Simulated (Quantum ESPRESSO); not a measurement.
# BN: band edges, effective masses and transport, part 3 of 5

Wanted: the gap, valleys, effective masses and constant-relaxation-time transport of BN.

Quantum ESPRESSO 7.5; DFT LDA, scalar-relativistic, plane waves, GBRV ultrasoft pseudopotentials.

So far, gap on the ground-state mesh (eV): step 2 (a first look on a coarse mesh) 3.62; step 3 (relaxation) 3.33. The relaxed cell has a, b, c = 2.493, 6.516, 4.311 Å (conventional setting).

## (4) Ground state

The self-consistent density of the unstrained cell, on which its band runs build.

File scf.in:

```
&control
   calculation = 'scf'
   prefix = 'x'
   outdir = './tmp'
   pseudo_dir = './pseudo'
   tprnfor = .true.
   tstress = .true.
/
&system
   ibrav = 0
   nat = 2
   ntyp = 2
   ecutwfc = 45.0
   ecutrho = 270.0
   occupations = 'fixed'
   nbnd = 6
/
&electrons
   conv_thr = 1.0d-12
   mixing_beta = 0.7
   electron_maxstep = 100
/
ATOMIC_SPECIES
 B      10.8100  B.upf
 N      14.0070  N.upf
CELL_PARAMETERS angstrom
     0.000000000    3.257937797    2.155669083
     1.246631954    0.000000000    2.155669083
     1.246631954    3.257937797    0.000000000
ATOMIC_POSITIONS crystal
 B      0.000133308   0.000133308   0.999866692
 N      0.666566692   0.666566692   0.333433308
K_POINTS automatic
 10 10 10 0 0 0
```

The run is started by

```sh
$ OMP_NUM_THREADS=1 mpirun -n 4 pw.x -nk 4 -in scf.in > scf.out
```

Log:

```text
[banner, memory and clock lines left out]
Program PWSCF v.7.5

     Message from routine setup:
     using ibrav=0 with symmetry is DISCOURAGED, use correct ibrav instead

     G-vector sticks info

     bravais-lattice index     =            0
     lattice parameter (alat)  =       7.3823  a.u.
     unit-cell volume          =     118.1652 (a.u.)^3
     number of atoms/cell      =            2
     number of atomic types    =            2
     number of electrons       =         8.00
     number of Kohn-Sham states=            6
     kinetic-energy cutoff     =      45.0000  Ry
     charge density cutoff     =     270.0000  Ry
     scf convergence threshold =      1.0E-12
     mixing beta               =       0.7000
     number of iterations used =            8  plain     mixing
     Exchange-correlation= SLA  PZ   NOGX NOGC
                           (   1   1   0   0   0   0   0)

     celldm(1)=   7.382294  celldm(2)=   0.000000  celldm(3)=   0.000000
     celldm(4)=   0.000000  celldm(5)=   0.000000  celldm(6)=   0.000000

     crystal axes: (cart. coord. in units of alat)
               a(1) = (   0.000000   0.833970   0.551810 )
               a(2) = (   0.319114   0.000000   0.551810 )
               a(3) = (   0.319114   0.833970   0.000000 )

     reciprocal axes: (cart. coord. in units 2 pi/alat)
               b(1) = ( -1.566838  0.599542  0.906109 )
               b(2) = (  1.566838 -0.599542  0.906109 )
               b(3) = (  1.566838  0.599542 -0.906109 )

     PseudoPot. # 1 for B  read from file:
     ./pseudo/B.upf
     Pseudo is Ultrasoft + core correction, Zval =  3.0
     Using radial grid of  781 points,  4 beta functions with:
                l(1) =   0
                l(2) =   0
                l(3) =   1
                l(4) =   1
     Q(r) pseudized with  8 coefficients,  rinner =    1.100   1.100   1.100

     PseudoPot. # 2 for N  read from file:
     ./pseudo/N.upf
     Pseudo is Ultrasoft + core correction, Zval =  5.0
     Using radial grid of  729 points,  4 beta functions with:
                l(1) =   0
                l(2) =   0
                l(3) =   1
                l(4) =   1
     Q(r) pseudized with  8 coefficients,  rinner =    0.900   0.900   0.900

     atomic species   valence    mass     pseudopotential
     B                 3.00    10.81000     B ( 1.00)
     N                 5.00    14.00700     N ( 1.00)

      4 Sym. Ops. (no inversion) found

   Cartesian axes

     site n.     atom                  positions (alat units)
         1        B      tau(   1) = (   0.3191140   0.8339698   0.0001471  )
         2        N      tau(   2) = (   0.3191140   0.8339698   0.7356364  )

     number of k points=   171

     Number of k-points >= 100: set verbosity='high' to print them.

     Dense  grid:     8877 G-vectors     FFT dimensions: (  40,  25,  36)

     Smooth grid:     4793 G-vectors     FFT dimensions: (  32,  24,  30)

     Initial potential from superposition of free atoms

     starting charge       7.9998, renormalised to       8.0000
     Starting wfcs are    8 randomized atomic wfcs

     per-process dynamical memory:    13.7 Mb

     Self-consistent Calculation

     iteration #  1     ecut=    45.00 Ry     beta= 0.70
     Davidson diagonalization with overlap
     ethr =  1.00E-02,  avg # of iterations =  2.7

     total energy              =     -26.59677559 Ry
     estimated scf accuracy    <       0.39994563 Ry

     iteration #  2     ecut=    45.00 Ry     beta= 0.70
     Davidson diagonalization with overlap
     ethr =  5.00E-03,  avg # of iterations =  2.0

     total energy              =     -26.69885258 Ry
     estimated scf accuracy    <       0.18761666 Ry

     iteration #  3     ecut=    45.00 Ry     beta= 0.70
     Davidson diagonalization with overlap
     ethr =  2.35E-03,  avg # of iterations =  1.8

     total energy              =     -26.73294287 Ry
     estimated scf accuracy    <       0.00136964 Ry

     iteration #  4     ecut=    45.00 Ry     beta= 0.70
     Davidson diagonalization with overlap
     ethr =  1.71E-05,  avg # of iterations =  5.3

     total energy              =     -26.73375020 Ry
     estimated scf accuracy    <       0.00051343 Ry

     iteration #  5     ecut=    45.00 Ry     beta= 0.70
     Davidson diagonalization with overlap
     ethr =  6.42E-06,  avg # of iterations =  2.3

     total energy              =     -26.73386385 Ry
     estimated scf accuracy    <       0.00002376 Ry

     iteration #  6     ecut=    45.00 Ry     beta= 0.70
     Davidson diagonalization with overlap
     ethr =  2.97E-07,  avg # of iterations =  1.9

     total energy              =     -26.73386564 Ry
     estimated scf accuracy    <       0.00000138 Ry

     iteration #  7     ecut=    45.00 Ry     beta= 0.70
     Davidson diagonalization with overlap
     ethr =  1.73E-08,  avg # of iterations =  2.1

     total energy              =     -26.73386606 Ry
     estimated scf accuracy    <          4.1E-09 Ry

     iteration #  8     ecut=    45.00 Ry     beta= 0.70
     Davidson diagonalization with overlap
     ethr =  5.10E-11,  avg # of iterations =  4.1

     total energy              =     -26.73386607 Ry
     estimated scf accuracy    <          1.5E-09 Ry

     iteration #  9     ecut=    45.00 Ry     beta= 0.70
     Davidson diagonalization with overlap
     ethr =  1.93E-11,  avg # of iterations =  1.7

     total energy              =     -26.73386607 Ry
     estimated scf accuracy    <          1.1E-10 Ry

     iteration # 10     ecut=    45.00 Ry     beta= 0.70
     Davidson diagonalization with overlap
     ethr =  1.32E-12,  avg # of iterations =  2.2

     total energy              =     -26.73386607 Ry
     estimated scf accuracy    <          9.1E-12 Ry

     iteration # 11     ecut=    45.00 Ry     beta= 0.70
     Davidson diagonalization with overlap
     ethr =  1.13E-13,  avg # of iterations =  1.3

     total energy              =     -26.73386607 Ry
     estimated scf accuracy    <          3.2E-12 Ry

     iteration # 12     ecut=    45.00 Ry     beta= 0.70
     Davidson diagonalization with overlap
     ethr =  1.00E-13,  avg # of iterations =  2.0

     total energy              =     -26.73386607 Ry
     estimated scf accuracy    <          1.1E-12 Ry

     iteration # 13     ecut=    45.00 Ry     beta= 0.70
     Davidson diagonalization with overlap
     ethr =  1.00E-13,  avg # of iterations =  1.0

     End of self-consistent calculation

     Number of k-points >= 100: set verbosity='high' to print the bands.

     highest occupied, lowest unoccupied level (ev):     4.9312    8.2569

!    total energy              =     -26.73386607 Ry
     estimated scf accuracy    <          3.3E-14 Ry

     The total energy is the sum of the following terms:
     one-electron contribution =      -7.46366732 Ry
     hartree contribution      =       7.91307926 Ry
     xc contribution           =      -8.42214902 Ry
     ewald contribution        =     -18.76112899 Ry

     convergence has been achieved in  13 iterations

     Forces acting on atoms (cartesian axes, Ry/au):

     atom    1 type  1   force =     0.00000000    0.00000000    0.00000111
     atom    2 type  2   force =    -0.00000000   -0.00000000   -0.00000111

     Total force =     0.000002     Total SCF correction =     0.000000

     Computing stress (Cartesian axis) and pressure

          total   stress  (Ry/bohr**3)                   (kbar)     P=        0.78
   0.00000436   0.00000000   0.00000000            0.64        0.00        0.00
  -0.00000000   0.00000700   0.00000000           -0.00        1.03        0.00
   0.00000000  -0.00000000   0.00000452            0.00       -0.00        0.66

     XML data file, charge density, pseudopotentials, collected wavefunctions
```

Elapsed: 6.6 s, on 4 MPI ranks of AMD EPYC 7R13 (Zen 3), shared host; peak memory 0.08 GiB.

This step gave:

- pressure: 0.07767 GPa

At this level the gap is 3.33 eV on the k-mesh of the self-consistent run, which can miss the band edges.

## (5) Bands over the whole zone

Transport needs the bands over the whole zone. They are solved at fixed density on 12×12×12 points, with empty bands.

File nscf.in:

```
&control
  verbosity = 'high'
   calculation = 'nscf'
   prefix = 'x'
   outdir = './tmp'
   pseudo_dir = './pseudo'
/
&system
  nbnd = 12
   ibrav = 0
   nat = 2
   ntyp = 2
   ecutwfc = 45.0
   ecutrho = 270.0
   occupations = 'fixed'
/
&electrons
  diago_full_acc = .true.
  diago_thr_init = 1.0d-9
   conv_thr = 1.0d-12
   mixing_beta = 0.7
   electron_maxstep = 100
/
ATOMIC_SPECIES
 B      10.8100  B.upf
 N      14.0070  N.upf
CELL_PARAMETERS angstrom
     0.000000000    3.257937797    2.155669083
     1.246631954    0.000000000    2.155669083
     1.246631954    3.257937797    0.000000000
ATOMIC_POSITIONS crystal
 B      0.000133308   0.000133308   0.999866692
 N      0.666566692   0.666566692   0.333433308
K_POINTS automatic
 12 12 12 0 0 0
```

The run is started by

```sh
$ OMP_NUM_THREADS=1 mpirun -n 4 pw.x -nk 4 -in nscf.in > nscf.out
```

Log:

```text
[banner, memory and clock lines left out]
Program PWSCF v.7.5

     Atomic positions and unit cell read from directory:
     ./tmp/x.save/

     Message from routine setup:
     using ibrav=0 with symmetry is DISCOURAGED, use correct ibrav instead

     G-vector sticks info

     bravais-lattice index     =            0
     lattice parameter (alat)  =       7.3823  a.u.
     unit-cell volume          =     118.1652 (a.u.)^3
     number of atoms/cell      =            2
     number of atomic types    =            2
     number of electrons       =         8.00
     number of Kohn-Sham states=           12
     kinetic-energy cutoff     =      45.0000  Ry
     charge density cutoff     =     270.0000  Ry
     Exchange-correlation= SLA  PZ   NOGX NOGC
                           (   1   1   0   0   0   0   0)

     celldm(1)=   7.382294  celldm(2)=   0.000000  celldm(3)=   0.000000
     celldm(4)=   0.000000  celldm(5)=   0.000000  celldm(6)=   0.000000

     crystal axes: (cart. coord. in units of alat)
               a(1) = (   0.000000   0.833970   0.551810 )
               a(2) = (   0.319114   0.000000   0.551810 )
               a(3) = (   0.319114   0.833970   0.000000 )

     reciprocal axes: (cart. coord. in units 2 pi/alat)
               b(1) = ( -1.566838  0.599542  0.906109 )
               b(2) = (  1.566838 -0.599542  0.906109 )
               b(3) = (  1.566838  0.599542 -0.906109 )

     PseudoPot. # 1 for B  read from file:
     ./pseudo/B.upf
     Pseudo is Ultrasoft + core correction, Zval =  3.0
     Using radial grid of  781 points,  4 beta functions with:
                l(1) =   0
                l(2) =   0
                l(3) =   1
                l(4) =   1
     Q(r) pseudized with  8 coefficients,  rinner =    1.100   1.100   1.100

     PseudoPot. # 2 for N  read from file:
     ./pseudo/N.upf
     Pseudo is Ultrasoft + core correction, Zval =  5.0
     Using radial grid of  729 points,  4 beta functions with:
                l(1) =   0
                l(2) =   0
                l(3) =   1
                l(4) =   1
     Q(r) pseudized with  8 coefficients,  rinner =    0.900   0.900   0.900

     atomic species   valence    mass     pseudopotential
     B                 3.00    10.81000     B ( 1.00)
     N                 5.00    14.00700     N ( 1.00)

      4 Sym. Ops. (no inversion) found

   Cartesian axes

     site n.     atom                  positions (alat units)
         1        B      tau(   1) = (   0.3191140   0.8339698   0.0001471  )
         2        N      tau(   2) = (   0.3191140   0.8339698   0.7356364  )

   Crystallographic axes

     site n.     atom                  positions (cryst. coord.)
         1        B      tau(   1) = (  0.0001333  0.0001333  0.9998667  )
         2        N      tau(   2) = (  0.6665667  0.6665667  0.3334333  )

     number of k points=   280
                       cart. coord. in units 2pi/alat
        k(    1) = (   0.0000000   0.0000000   0.0000000), wk =   0.0011574
        k(    2) = (   0.1305699   0.0499618  -0.0755091), wk =   0.0092593
        k(    3) = (   0.2611397   0.0999237  -0.1510181), wk =   0.0092593
        k(    4) = (   0.3917096   0.1498855  -0.2265272), wk =   0.0092593
        k(    5) = (   0.5222795   0.1998474  -0.3020363), wk =   0.0092593
        k(    6) = (   0.6528493   0.2498092  -0.3775454), wk =   0.0092593
        [...]

                       cryst. coord.
        k(    1) = (   0.0000000   0.0000000   0.0000000), wk =   0.0011574
        k(    2) = (  -0.0000000  -0.0000000   0.0833333), wk =   0.0092593
        k(    3) = (  -0.0000000  -0.0000000   0.1666667), wk =   0.0092593
        k(    4) = (   0.0000000   0.0000000   0.2500000), wk =   0.0092593
        k(    5) = (  -0.0000000  -0.0000000   0.3333333), wk =   0.0092593
        k(    6) = (   0.0000000   0.0000000   0.4166667), wk =   0.0092593
        [...]

     Dense  grid:     8877 G-vectors     FFT dimensions: (  40,  25,  36)

     Smooth grid:     4793 G-vectors     FFT dimensions: (  32,  24,  30)

     Dynamical RAM for                 wfc:       0.11 MB

     Dynamical RAM for     wfc (w. buffer):       0.11 MB

     Dynamical RAM for           str. fact:       0.27 MB

     Dynamical RAM for           local pot:       0.00 MB

     Dynamical RAM for          nlocal pot:       0.15 MB

     Dynamical RAM for                qrad:       0.75 MB

     Dynamical RAM for          rho,v,vnew:       1.23 MB

     Dynamical RAM for           G-vectors:       0.54 MB

     Dynamical RAM for          h,s,v(r/c):       0.03 MB

     Dynamical RAM for          <psi|beta>:       0.00 MB

     Dynamical RAM for                 psi:       0.22 MB

     Dynamical RAM for                hpsi:       0.22 MB

     Dynamical RAM for                spsi:       0.22 MB

     Dynamical RAM for      wfcinit/wfcrot:       0.22 MB

     Dynamical RAM for           addusdens:       1.59 MB

     The potential is recalculated from file :
     ./tmp/x.save/charge-density

     Starting wfcs are    8 randomized atomic wfcs +    4 random wfcs

     Band Structure Calculation
     Davidson diagonalization with overlap

     Computing kpt #:     1  of    70 on this pool

     Computing kpt #:     2  of    70 on this pool

     Computing kpt #:     3  of    70 on this pool

     Computing kpt #:     4  of    70 on this pool

     Computing kpt #:     5  of    70 on this pool

     Computing kpt #:     6  of    70 on this pool

     Computing kpt #:     7  of    70 on this pool

     Computing kpt #:     8  of    70 on this pool

     Computing kpt #:     9  of    70 on this pool

     Computing kpt #:    10  of    70 on this pool

     Computing kpt #:    11  of    70 on this pool

     Computing kpt #:    12  of    70 on this pool

     Computing kpt #:    13  of    70 on this pool

     Computing kpt #:    14  of    70 on this pool

     Computing kpt #:    15  of    70 on this pool

     Computing kpt #:    16  of    70 on this pool

[...]
Computing kpt #:    63  of    70 on this pool

     Computing kpt #:    64  of    70 on this pool

     Computing kpt #:    65  of    70 on this pool

     Computing kpt #:    66  of    70 on this pool

     Computing kpt #:    67  of    70 on this pool

     Computing kpt #:    68  of    70 on this pool

     Computing kpt #:    69  of    70 on this pool

     Computing kpt #:    70  of    70 on this pool

     ethr =  1.00E-09,  avg # of iterations = 24.5

     End of band structure calculation

          k = 0.0000 0.0000 0.0000 (   573 PWs)   bands (ev):

   -12.9545   0.6506   3.4509   3.4546   9.8039  16.3584  16.4795  17.9668
    19.9137  30.4683  32.8320  33.0360

          k = 0.1306 0.0500-0.0755 (   587 PWs)   bands (ev):

   -12.8110   0.7653   2.8983   3.1882  10.1358  16.3681  16.9929  17.4531
    20.3612  30.2627  30.8641  32.7080

          k = 0.2611 0.0999-0.1510 (   591 PWs)   bands (ev):

   -12.3889   1.0958   1.5203   2.5476  11.0034  16.0739  16.2442  18.6169
    21.4416  27.3305  31.2171  32.0353

          k = 0.3917 0.1499-0.2265 (   599 PWs)   bands (ev):

   -11.7173  -0.2922   1.7187   1.8078  12.0553  14.3843  16.1629  20.9057
    22.6843  25.1631  29.9524  32.7858

     [... levels at further points cut ...]
          k = 0.0000 0.0000-0.9061 (   596 PWs)   bands (ev):

    -9.6996  -4.3111   0.6163   4.5626  10.9268  14.3537  16.9746  18.8457
    24.5156  26.2613  26.8499  29.3806

     highest occupied, lowest unoccupied level (ev):     4.9152    8.2569

     XML data file, pseudopotentials, collected wavefunctions
```

Wall time 7.4 s (4 MPI ranks); peak memory 0.08 GiB.

This step gave:

```yaml
gap_on_the_band_mesh: 3.342 eV
```

(Part 3 of 5 ends here.)

[Launcher and loader lines and one remark on files are left out of these logs.]

[Logs are printed without paths, hosts, clocks, repeated set-up lines and the standing remarks that a program may print on its own settings, such as how far it seeks lower states.]

[Hosts, paths, dates, database ids (printed as entryN), source tags and the programs' standing remarks are cut or masked in the printed files.]
